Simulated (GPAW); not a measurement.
# Ag: optical spectrum from first principles

Aim: the dielectric function of Ag, and the optical constants that follow from it.

Calculated with GPAW 26.7.0; DFT, LDA, plane-wave PAW (GPAW data sets), scalar-relativistic, RPA, optical limit.

**1. The starting structure**

The structure is cubic, space group Fm-3m (No. 225). The conventional cell has a = 4.085 Å, b = 4.085 Å, c = 4.085 Å, α = 90.00°, β = 90.00°, γ = 90.00°. Nearest to Ag lie 12 Ag at 2.89 Å.

As a file:

```cif
data_structure
_symmetry_space_group_name_H-M 'P 1'
_symmetry_Int_Tables_number 1
_cell_length_a 2.8889
_cell_length_b 2.8889
_cell_length_c 2.8889
_cell_angle_alpha 60.000
_cell_angle_beta 60.000
_cell_angle_gamma 60.000
_cell_volume 17.05
loop_
_atom_site_label
_atom_site_type_symbol
_atom_site_fract_x
_atom_site_fract_y
_atom_site_fract_z
_atom_site_occupancy
Ag1 Ag 0.00000 0.00000 0.00000 1
```

**2. Ground state**

The self-consistent density comes first; it also tells whether there is a gap, which decides the occupations and the need for a Drude term.

This step: DFT, LDA, plane-wave PAW (GPAW data sets), scalar-relativistic, ground state (GPAW 26.7.0).

Contents of gs.py:

```python
from ase import Atoms
from ase.dft.bandgap import bandgap
from gpaw import GPAW, PW, FermiDirac

atoms = Atoms(['Ag'],
              cell=[[0.000000000000, 2.042750000000, 2.042750000000],
                    [2.042750000000, 0.000000000000, 2.042750000000],
                    [2.042750000000, 2.042750000000, 0.000000000000]],
              scaled_positions=[[0.000000000000, 0.000000000000, 0.000000000000]],
              pbc=[True, True, True])
atoms.calc = GPAW(mode=PW(500), xc='LDA', kpts={'size': (9, 9, 9), 'gamma': True},
                  occupations=FermiDirac(0.05), maxiter=150, txt='gs.txt')
print('energy (eV)', atoms.get_potential_energy())
print('Fermi level (eV)', atoms.calc.get_fermi_level())
print('valence electrons', atoms.calc.get_number_of_electrons())
print('gap (eV)', bandgap(atoms.calc, output=None)[0])
print('direct gap (eV)', bandgap(atoms.calc, direct=True, output=None)[0])
atoms.calc.write('gs.gpw')
```

Command:

```
$ OMP_NUM_THREADS=1 python gs.py
```

Numbers of over 12 decimals in the logs are rounded to 6 here.

The program printed:

```text
__  _  _
 | _ |_)|_||  |
 |__||  | ||/\| - 26.7.0

Versions:
  Python: 3.12.14
  ASE:    3.29.0
  Numpy:  2.5.5
  Scipy:  1.18.1
  Libxc:  7.0.0

Input parameters:
  mode=PW(ecut=500.0),
  kpts=MonkhorstPack(size=(9, 9, 9), gamma=True),
  maxiter=150,
  occupations=Occupations(name='fermi-dirac', width=0.05, fixmagmom=False),
  xc=XC(name='LDA')

Diagonalizing LCAO Hamiltonian
Converting LCAO to pw mode

       Ag

Atoms  # Å, Bohr magnetons
|   | symbol |        x |        y |        z |    initial magnetic moments |
| 0 |     Ag | 0.000000 | 0.000000 | 0.000000 | ( 0.0000,  0.0000,  0.0000) |

Unit cell  # Å
| periodic |        x |        y |        z |  lengths |    angles |
|      yes | 0.000000 | 2.042750 | 2.042750 | 2.888885 | 60.000000 |
|      yes | 2.042750 | 0.000000 | 2.042750 | 2.888885 | 60.000000 |
|      yes | 2.042750 | 2.042750 | 0.000000 | 2.888885 | 60.000000 |

Number of symmetries: 48
Symmetry operations  # r_c * U_cc + t_c -> r_c
|    | kind |            matrix            |
|  0 |  σ   |  1, 0, 0,  1, 0,-1,  1,-1, 0 |
|  1 |  C2  |  1, 0, 0,  1,-1, 0,  1, 0,-1 |
|  2 |  E   |  1, 0, 0,  0, 1, 0,  0, 0, 1 |
|  3 |  σ   |  1, 0, 0,  0, 0, 1,  0, 1, 0 |
|  4 |  C4  |  1, 0,-1,  1, 0, 0,  1,-1, 0 |
|  5 |  S6  |  1, 0,-1,  1,-1, 0,  1, 0, 0 |
|  6 |  σ   |  1, 0,-1,  0, 1,-1,  0, 0,-1 |
|  7 |  C3  |  1, 0,-1,  0, 0,-1,  0, 1,-1 |
|  8 |  S6  |  1,-1, 0,  1, 0, 0,  1, 0,-1 |
|  9 |  C4  |  1,-1, 0,  1, 0,-1,  1, 0, 0 |
| 10 |  C3  |  1,-1, 0,  0,-1, 1,  0,-1, 0 |
| 11 |  σ   |  1,-1, 0,  0,-1, 0,  0,-1, 1 |
| 12 |  σ   |  0, 1, 0,  1, 0, 0,  0, 0, 1 |
| 13 |  C4  |  0, 1, 0,  0, 1,-1, -1, 1, 0 |
| 14 |  C3  |  0, 1, 0,  0, 0, 1,  1, 0, 0 |
| 15 |  S6  |  0, 1, 0, -1, 1, 0,  0, 1,-1 |
| 16 |  C2  |  0, 1,-1,  1, 0,-1,  0, 0,-1 |
| 17 |  σ   |  0, 1,-1,  0, 1, 0, -1, 1, 0 |
| 18 |  S4  |  0, 1,-1,  0, 0,-1,  1, 0,-1 |
| 19 |  C4  |  0, 1,-1, -1, 1, 0,  0, 1, 0 |
| 20 |  C3  |  0, 0, 1,  1, 0, 0,  0, 1, 0 |
| 21 |  σ   |  0, 0, 1,  0, 1, 0,  1, 0, 0 |
| 22 |  S6  |  0, 0, 1,  0,-1, 1, -1, 0, 1 |
| 23 |  C4  |  0, 0, 1, -1, 0, 1,  0,-1, 1 |
| 24 |  S4  |  0, 0,-1,  1, 0,-1,  0, 1,-1 |
| 25 |  C3  |  0, 0,-1,  0, 1,-1,  1, 0,-1 |
| 26 |  C2  |  0, 0,-1,  0,-1, 0, -1, 0, 0 |
| 27 |  S6  |  0, 0,-1, -1, 0, 0,  0,-1, 0 |
| 28 |  S4  |  0,-1, 1,  1,-1, 0,  0,-1, 0 |
| 29 |  C4  |  0,-1, 1,  0, 0, 1, -1, 0, 1 |
| 30 |  C2  |  0,-1, 1,  0,-1, 0,  1,-1, 0 |
| 31 |  σ   |  0,-1, 1, -1, 0, 1,  0, 0, 1 |
| 32 |  C3  |  0,-1, 0,  1,-1, 0,  0,-1, 1 |
| 33 |  S6  |  0,-1, 0,  0, 0,-1, -1, 0, 0 |
| 34 |  S4  |  0,-1, 0,  0,-1, 1,  1,-1, 0 |
| 35 |  C2  |  0,-1, 0, -1, 0, 0,  0, 0,-1 |
| 36 |  C2  | -1, 1, 0,  0, 1, 0,  0, 1,-1 |
| 37 |  S6  | -1, 1, 0,  0, 1,-1,  0, 1, 0 |
| 38 |  S4  | -1, 1, 0, -1, 0, 1, -1, 0, 0 |
| 39 |  C3  | -1, 1, 0, -1, 0, 0, -1, 0, 1 |
| 40 |  S6  | -1, 0, 1,  0, 0, 1,  0,-1, 1 |
| 41 |  C2  | -1, 0, 1,  0,-1, 1,  0, 0, 1 |
| 42 |  C3  | -1, 0, 1, -1, 1, 0, -1, 0, 0 |
| 43 |  S4  | -1, 0, 1, -1, 0, 0, -1, 1, 0 |
| 44 |  C2  | -1, 0, 0,  0, 0,-1,  0,-1, 0 |
| 45 |  i   | -1, 0, 0,  0,-1, 0,  0, 0,-1 |
| 46 |  σ   | -1, 0, 0, -1, 1, 0, -1, 0, 1 |
| 47 |  C2  | -1, 0, 0, -1, 0, 1, -1, 1, 0 |

BZ-sampling:
  Number of BZ points: 729
  Number of IBZ points: 35

  Monkhorst-Pack size: [9, 9, 9]
  Monkhorst-Pack shift: [0, 0, 0]

K-points  # in reciprocal-cell coordinates
|     |                                coordinates |     weight |
|   0 | (  0.00000000,   0.00000000,   0.00000000) | 0.00137174 |
|   1 | (  0.11111111,   0.11111111,   0.00000000) | 0.00823045 |
|   2 | (  0.11111111,   0.11111111,   0.11111111) | 0.01097394 |
|   3 | (  0.22222222,   0.11111111,   0.11111111) | 0.01646091 |
|   4 | (  0.22222222,   0.22222222,   0.00000000) | 0.00823045 |
|   5 | (  0.22222222,   0.22222222,   0.11111111) | 0.03292181 |
|   6 | (  0.22222222,   0.22222222,   0.22222222) | 0.01097394 |
|   7 | (  0.33333333,   0.22222222,   0.11111111) | 0.03292181 |
|   8 | (  0.33333333,   0.22222222,   0.22222222) | 0.03292181 |
|   9 | (  0.33333333,   0.33333333,  -0.33333333) | 0.01646091 |
| ... |                                            |            |
|  34 | (  0.44444444,   0.44444444,   0.44444444) | 0.01097394 |

Plane wave coefficients: 448
Cutoff: 500.0 eV

Spin-components: 1 (collinear spins)
Bands:           12
Projectors:      6
Spin-degeneracy: 2
Datatype:        complex128

Parallelization:
  kpt:    1
  domain: 1
  band:   1

Density:
  Valence electrons: 17.0
  Components: 1
  Grid points: [15 15 15]
  Charge: 0.0  # |e|

Potential:
  Grid points: [15 15 15]

species:
  Ag:
    name:    Silver
    id:
    Z:       47.0
    valence: 17
    core:    30
    charge:  0.0  # [|e|]
    compensation charges:
      type: gauss
      rc: 0.40  # [Å]
      lmax: 2
    cutoffs:
      filter: 2.35  # [Å]
      core: 2.19  # [Å]
    projectors
    | kind |    occ | energy [eV] | rcut [Å] |
    |   5s |  1.000 |      -4.708 |    1.286 |
    |   4p |  6.000 |     -58.678 |    1.328 |
    |   5p |  0.000 |      -0.844 |    1.328 |
    |   4d | 10.000 |      -7.664 |    1.180 |
    |    s |        |      22.503 |    1.286 |
    |    d |        |      19.547 |    1.180 |

    Using partial waves for Ag as LCAO basis

Reference energy: -144464.532253  # eV

eigensolver:
  PPCG
  Converge bands: occupied
  niter=2

density mixing:
  MSR1-Mixer
  Pratt-step length: 0.05
  Maximum mixing coefficient: 0.75
  Old densities: 10
  SVD Regularization: 0.005
  Good broyden scale: 1.0
  Trust region scale: 1.0
  Backstep threshold: 4.0
  History deletion threshold: 6.0
  Fourier metric: weight=20.0, sigma=0.015

occupation numbers:
  Fermi-Dirac:
    width: 0.0500  # eV

poisson solver:
  ecut: 4000.0  # eV

xc functional:
  name: None

convergence criteria:
- Maximum [total energy] change in last 3 cyles: 0.0005 eV / valence electron
- Maximum integral of absolute [dens]ity change: 0.0001 electrons / valence electron
- Maximum integral of absolute [eigenst]ate change: 4e-08 eV^2 / valence electron
maximum number of iterations: 150

SCF iterations
|iter     |      energy | eigst |  dens |
|iter:   1||   -4.251946 | -0.42 |       |
|iter:   2||   -4.173187 | -2.90 | -1.29 |
|iter:   3||   -3.939469 | -2.20 | -1.34 |
|iter:   4||   -3.934964 | -4.24 | -2.16 |
|iter:   5||   -3.933465c| -4.44 | -2.42 |
|iter:   6||   -3.933466c| -6.62 | -4.06c|
|iter:   7||   -3.933467c| -7.48c| -4.32c|

Converged in 7 steps
SCF loop duration: 2.832 s (0.405 s/step)
Energy contributions relative to reference atoms: (reference = -144464.532253)

Energy contributions:
  Kinetic:          -4.314996
  Coulomb:           2.890612
  Zero:              0.131751
  External:          0.000000
  Xc:               -2.640429
  Entropy:          -0.000811
  Spinorbit:         0.000000
  ----------------------------
  Free energy:      -3.933872
  Extrapolated:     -3.933467

dipole moment: (-12.856718, -12.856718, -12.856718)  # |e|*Ang

Fermi level: 8.154
Eigenvalues  # (at kpt = [0.000, 0.000, 0.000])
| band index |      eig [eV] | occ [0-2] |
|          0 |       -47.343 |     2.000 |
|          1 |       -47.343 |     2.000 |
|          2 |       -47.343 |     2.000 |
|          3 |         0.003 |     2.000 |
|          4 |         3.126 |     2.000 |
|          5 |         3.126 |     2.000 |
|          6 |         3.126 |     2.000 |
|          7 |         4.185 |     2.000 |
|          8 |         4.185 |     2.000 |
|          9 |        27.676 |     0.000 |
|         10 |        27.676 |     0.000 |
|         11 |        27.676 |     0.000 |

No gap
No difference between direct/indirect transitions

--- standard output ---
energy (eV) -3.933467
Fermi level (eV) 8.154325
valence electrons 17.0
gap (eV) 0.0
direct gap (eV) 0.0
```

Run time: 4.7 s. Hardware: 1 thread of Arm Neoverse V1, shared host; peak memory 0.12 GiB.

Read-outs, printed or worked out from the files:

```
energy       : -3.933 eV
Fermi energy : 8.154 eV
electrons    : 17
```

There are states at the Fermi level within the smearing, so the occupations stay smeared and the carriers get a Drude term.

**3. Bands for the response**

The response needs many more empty bands than the density does.

This step: DFT, LDA, plane-wave PAW (GPAW data sets), scalar-relativistic, bands at fixed density (GPAW 26.7.0).

Contents of nscf.py:

```python
from ase.dft.bandgap import bandgap
from gpaw import GPAW, FermiDirac

calc = GPAW('gs.gpw').fixed_density(kpts={'size': (15, 15, 15), 'gamma': True}, nbands=31, convergence={'bands': 25},
                                    occupations=FermiDirac(0.05), txt='nscf.txt')
print('gap (eV)', bandgap(calc, output=None)[0])
print('direct gap (eV)', bandgap(calc, direct=True, output=None)[0])
print('top band over the Fermi level (eV)', min(calc.get_eigenvalues(kpt=k)[24] for k in range(len(calc.get_ibz_k_points()))) - calc.get_fermi_level())
calc.write('full.gpw', mode='all')
```

Command:

```
$ OMP_NUM_THREADS=1 python nscf.py
```

The program printed:

```text
Diagonalizing LCAO Hamiltonian
Converting LCAO to pw mode
convergence criteria:
- Maximum integral of absolute [eigenst]ate change: 4e-08 eV^2 / valence electron
maximum number of iterations: 150

SCF iterations
|iter     |      energy | eigst |  dens |
|iter:   1||             | +3.25 |       |
|iter:   2||             | +1.19 |       |
|iter:   3||             | -1.42 |       |
|iter:   4||             | -3.19 |       |
|iter:   5||             | -5.19 |       |
|iter:   6||             | -6.71 |       |
|iter:   7||             | -7.56c|       |
SCF steps: 7
  __  _  _
 | _ |_)|_||  |
 |__||  | ||/\| - 26.7.0

Versions:
  Python: 3.12.14
  ASE:    3.29.0
  Numpy:  2.5.5
  Scipy:  1.18.1
  Libxc:  7.0.0

Input parameters:
  mode=PW(ecut=500.0),
  convergence={'bands': 25},
  gpts=array([15, 15, 15]),
  kpts=MonkhorstPack(size=(15, 15, 15), gamma=True),
  maxiter=150,
  nbands=31,
  occupations=Occupations(name='fermi-dirac', width=0.05, fixmagmom=False),
  parallel={},
  xc=XC(name='LDA')

--- standard output ---
gap (eV) 0.0
direct gap (eV) 0.0
top band over the Fermi level (eV) 45.257304
```

Elapsed: 25 s, on 1 thread; peak memory 0.16 GiB.

**4. Dielectric function, RPA**

Local fields let the induced charge screen the field inside the cell, which as a rule lowers ε, most along directions where the density is uneven.

This step: DFT, LDA, plane-wave PAW (GPAW data sets), scalar-relativistic, RPA, optical limit (GPAW 26.7.0).

Contents of df.py:

```python
from gpaw.response.df import DielectricFunction

df = DielectricFunction('full.gpw', frequencies={'type': 'nonlinear', 'domega0': 0.03, 'omega2': 8},
                        ecut=50,
                        eta=0.15,
                        nbands=25,
                        rate=0.05,
                        txt='df.txt')
for direction in ['x']:
    df.get_dielectric_function(xc='RPA', direction=direction, filename=f'df_{direction}.csv')
```

Command:

```
$ OMP_NUM_THREADS=1 python df.py
```

The program printed:

```text
Using integrator: PointIntegrator
NonLinearFrequencyDescriptor(from 0.000 to 109.149 eV, 548 points)
Nonperiodic BCs:  [False False False]
Using integrator: PointIntegrator
NonLinearFrequencyDescriptor(from 0.000 to 109.149 eV, 548 points)
Nonperiodic BCs:  [False False False]
Using integrator: PointIntegrator

Calculating chi0 body with:
    Ground state adapter containing:
    Number of spins: 1
    Number of kpoints: 3375
    Number of irreducible kpoints: 120
    Number of completely occupied states: 8
    Number of partially occupied states: 9

    Linear response parametrization:
    q_c: [0.0, 0.0, 0.0]
    Number of frequency points: 548
    Planewave cutoff: 50.0
    Number of bands: 25
    Number of planewaves: 15
    Broadening (eta): 0.15

Integrating chi0 body.

Symmetries of q_c:
    Direct symmetries (Uq -> q): 48
    Indirect symmetries (TUq -> q): 0
In total 48 allowed symmetries.

120 groups of equivalent kpoints. 96.444444% reduction.

Integral kind: spectral function

Calculating chi0 optical extensions with:
    Ground state adapter containing:
    Number of spins: 1
    Number of kpoints: 3375
    Number of irreducible kpoints: 120
    Number of completely occupied states: 8
    Number of partially occupied states: 9

    Linear response parametrization:
    Number of frequency points: 548
    Planewave cutoff: 50.0
    Number of bands: 25
    Number of planewaves: 15
    Broadening (eta): 0.15
Integrating chi0 head and wings.

Symmetries of q_c:
    Direct symmetries (Uq -> q): 48
    Indirect symmetries (TUq -> q): 0
In total 48 allowed symmetries.

120 groups of equivalent kpoints. 96.444444% reduction.

Integral kind: spectral function wings

Calculating drude chi0 with:
    Number of frequency points:548
    Plasma frequency decay rate: 0.05 eV

    Ground state adapter containing:
    Number of spins: 1
    Number of kpoints: 3375
    Number of irreducible kpoints: 120
    Number of completely occupied states: 8
    Number of partially occupied states: 9

Symmetries of q_c:
    Direct symmetries (Uq -> q): 48
    Indirect symmetries (TUq -> q): 0
In total 48 allowed symmetries.

120 groups of equivalent kpoints. 96.444444% reduction.

Integral kind: intraband
Plasma frequency:
[[12.45+0.j  0.  +0.j  0.  +0.j]
 [ 0.  +0.j 12.45+0.j  0.  +0.j]
 [ 0.  +0.j  0.  +0.j 12.45+0.j]]
```

It took 7.3 s on 1 thread; peak memory 0.19 GiB.

Some rows of df_x.csv (energy; Re and Im without local fields; Re and Im with them):

```text
0.000000, 62036.106988, 0.000000, 62036.055162, 0.000000
0.460735, -700.739958, 154.911562, -700.791858, 154.911512
0.943989, -167.973883, 18.375087, -168.026034, 18.374979
1.451455, -68.555904, 5.137346, -68.608546, 5.137155
1.984998, -34.113090, 2.124383, -34.166646, 2.124027
2.546682, -17.917195, 1.271064, -17.972874, 1.269995
3.138794, -7.836107, 2.579986, -7.891899, 2.562726
3.763875, -7.889631, 8.862468, -7.955566, 8.951237
4.424758, -5.427253, 5.251661, -5.484199, 5.238814
5.124608, -4.472158, 3.958639, -4.528487, 3.981514
5.866977, -3.093286, 2.335271, -3.133517, 2.313553
6.655862, -1.883836, 2.098906, -1.934376, 2.096729
7.495775, -1.306630, 1.917868, -1.344494, 1.921213
8.391833, -0.580858, 2.103172, -0.646346, 2.119256
9.349861, -0.274402, 1.563997, -0.374242, 1.573821
10.376517, -0.008460, 1.690612, -0.112313, 1.678216
11.479449, -0.065672, 1.623775, -0.179252, 1.570755
12.667487, 0.244341, 1.642828, 0.161679, 1.564231
13.950874, -0.029790, 1.717349, -0.068954, 1.617925
```

Sum at mesh points, not converged in k. Table of Im ε, E ∥ x by photon energy; read off at these points:

| photon energy (eV) | Im ε, E ∥ x |
| --- | --- |
| 0.5 | 122 |
| 1.0 | 15.5 |
| 1.5 | 4.67 |
| 2.0 | 2.08 |
| 2.5 | 1.30 |
| 3.0 | 1.75 |
| 3.5 | 5.38 |
| 4.0 | 4.77 |
| 4.5 | 4.90 |
| 5.0 | 4.08 |
| 5.5 | 3.56 |
| 6.0 | 2.70 |
| 6.5 | 1.93 |
| 7.0 | 2.01 |
| 7.5 | 1.92 |
| 8.0 | 1.49 |
| 8.5 | 2.06 |
| 9.0 | 1.68 |
| 9.5 | 1.66 |
| 10.0 | 1.64 |
| 10.5 | 1.69 |
| 11.0 | 1.46 |
| 11.5 | 1.54 |
| 12.0 | 1.29 |
| 12.5 | 1.63 |
| 13.0 | 1.49 |
| 13.5 | 1.66 |

Values under 1 per cm are given as 1; sum at mesh points, not converged in k. Table of absorption coefficient, E ∥ x by photon energy:

| photon energy (eV) | absorption coefficient, E ∥ x (1/cm) |
| --- | --- |
| 0.492 | 1.2e6 |
| 1.010 | 1.2e6 |
| 1.486 | 1.2e6 |
| 1.985 | 1.2e6 |
| 2.508 | 1.1e6 |
| 3.018 | 9.5e5 |
| 3.510 | 8.1e5 |
| 3.980 | 1.2e6 |
| 4.516 | 1.2e6 |
| 4.981 | 1.1e6 |
| 5.515 | 1.2e6 |
| 6.021 | 1.1e6 |
| 6.494 | 1.1e6 |
| 6.985 | 1.1e6 |
| 7.496 | 1.0e6 |
| 8.026 | 9.1e5 |
| 8.516 | 1.1e6 |
| 9.023 | 1.0e6 |
| 9.483 | 9.5e5 |
| 10.026 | 1.0e6 |
| 10.519 | 1.0e6 |
| 11.029 | 9.7e5 |
| 11.479 | 1.1e6 |
| 12.023 | 8.7e5 |
| 12.504 | 1.1e6 |
| 13.000 | 1.0e6 |
| 13.512 | 1.2e6 |

Sum at mesh points, not converged in k. Im ε, E ∥ x against photon energy; read off at these points:

| photon energy (eV) | without local fields | with local fields |
| --- | --- | --- |
| 0.5 | 122 | 122 |
| 1.0 | 15.5 | 15.5 |
| 1.5 | 4.67 | 4.67 |
| 2.0 | 2.08 | 2.08 |
| 2.5 | 1.30 | 1.30 |
| 3.0 | 1.75 | 1.75 |
| 3.5 | 5.39 | 5.38 |
| 4.0 | 4.79 | 4.77 |
| 4.5 | 4.92 | 4.90 |
| 5.0 | 4.08 | 4.08 |
| 5.5 | 3.59 | 3.56 |
| 6.0 | 2.72 | 2.70 |
| 6.5 | 1.93 | 1.93 |
| 7.0 | 2.02 | 2.01 |
| 7.5 | 1.92 | 1.92 |
| 8.0 | 1.48 | 1.49 |
| 8.5 | 2.05 | 2.06 |
| 9.0 | 1.67 | 1.68 |
| 9.5 | 1.67 | 1.66 |
| 10.0 | 1.66 | 1.64 |
| 10.5 | 1.71 | 1.69 |
| 11.0 | 1.51 | 1.46 |
| 11.5 | 1.59 | 1.54 |
| 12.0 | 1.37 | 1.29 |
| 12.5 | 1.72 | 1.63 |
| 13.0 | 1.58 | 1.49 |
| 13.5 | 1.77 | 1.66 |

Sum at mesh points, not converged in k. Reflectivity at normal incidence, E ∥ x against photon energy; read off at these points:

| photon energy (eV) | reflectivity at normal incidence, E ∥ x (%) |
| --- | --- |
| 0.50 | 98.4 |
| 1.00 | 98.3 |
| 1.50 | 98.2 |
| 2.00 | 97.9 |
| 2.50 | 97.1 |
| 3.00 | 90.4 |
| 3.50 | 52.9 |
| 4.00 | 72.3 |
| 4.50 | 63.9 |
| 4.65 | 66.0 |
| 5.00 | 58.3 |
| 5.50 | 59.9 |
| 5.71 | 65.3 |
| 6.00 | 54.1 |
| 6.33 | 59.9 |
| 6.50 | 54.5 |
| 7.00 | 50.9 |
| 7.50 | 40.5 |
| 8.00 | 35.5 |
| 8.50 | 31.5 |
| 9.00 | 31.2 |
| 9.50 | 23.0 |
| 10.00 | 26.4 |
| 10.50 | 21.9 |
| 11.00 | 18.6 |
| 11.50 | 21.3 |
| 12.00 | 12.6 |
| 12.50 | 17.0 |
| 13.00 | 14.4 |
| 13.50 | 18.1 |

The loss function −Im 1/ε at q → 0, E ∥ x has structure finer than the step of the table below, so its rows give means over 0.5 eV, whole bins alone (the curve runs from 0.305 to 14.0 eV). Peaks (eV: height): 8.15: 0.548, 10.88: 0.699, 11.87: 0.786, 12.92: 0.664.

Sum at mesh points, not converged in k. Loss function −Im 1/ε at q → 0, E ∥ x against energy loss; means over each step:

| energy loss (eV) | loss function −Im 1/ε at q → 0, E ∥ x |
| --- | --- |
| 1.0 | 6.9e-4 |
| 1.5 | 0.00115 |
| 2.0 | 0.00188 |
| 2.5 | 0.00385 |
| 3.0 | 0.0229 |
| 3.5 | 0.0931 |
| 4.0 | 0.0646 |
| 4.5 | 0.0897 |
| 5.0 | 0.112 |
| 5.5 | 0.117 |
| 6.0 | 0.157 |
| 6.5 | 0.210 |
| 7.0 | 0.260 |
| 7.5 | 0.340 |
| 8.0 | 0.469 |
| 8.5 | 0.442 |
| 9.0 | 0.508 |
| 9.5 | 0.576 |
| 10.0 | 0.580 |
| 10.5 | 0.604 |
| 11.0 | 0.671 |
| 11.5 | 0.669 |
| 12.0 | 0.708 |
| 12.5 | 0.603 |
| 13.0 | 0.627 |
| 13.5 | 0.595 |

From ε follow the optical constants at some laser and lamp lines:

| wavelength (nm) | n | k | R (%) | 1/α |
| --- | --- | --- | --- | --- |
| 1550 | 0.98 | 15.369 | 98.4 | 8.0 nm |
| 1064 | 0.47 | 10.451 | 98.3 | 8.1 nm |
| 633 | 0.19 | 5.941 | 98.0 | 8.5 nm |
| 365 | 0.83 | 2.384 | 63.3 | 12 nm |
| 308 | 0.79 | 2.860 | 72.2 | 8.6 nm |
| 248 | 0.91 | 2.250 | 58.3 | 8.8 nm |
| 193 | 0.57 | 1.700 | 57.6 | 9.0 nm |

A polished face would reflect 98 % of daylight and look near white (CIE x = 0.315, y = 0.332 under D65).

**5. What came out**

What this shows: At this level (LDA, RPA) Ag is a metal. The mesh is too coarse to trust the carriers' weight, the reflectivity or the colour to better than tens of per cent. A polished face would reflect 98 % of daylight and look near white (CIE x = 0.315, y = 0.332 under D65). The carriers' damping of 0.05 eV is typed, not computed; it shapes the response at the lowest energies. In this version of GPAW the matrix elements of the optical limit are incomplete, which can lower ε − 1 by up to a tenth where first-row anions or d states rule, and shift it by more in d metals. GPAW's carrier term has the form −ωp²/(ω + i·rate)², which damps like twice the rate and fails at low energy, so the curves leave the lowest energies out. The sum runs over mesh points 0.18 Å⁻¹ apart with no interpolation, so peaks are partly noise of the mesh, and the Drude plasma energy, a sum over the Fermi surface, isn't converged.

[Machine, clock and banner lines and Python warnings are left out of the logs.]

[Logs are printed without paths, hosts, clocks, repeated set-up lines and the standing remarks that a program may print on its own settings, such as how far it seeks lower states.]

[Hosts, paths, dates, database ids (printed as entryN), source tags and the programs' standing remarks are cut or masked in the printed files.]
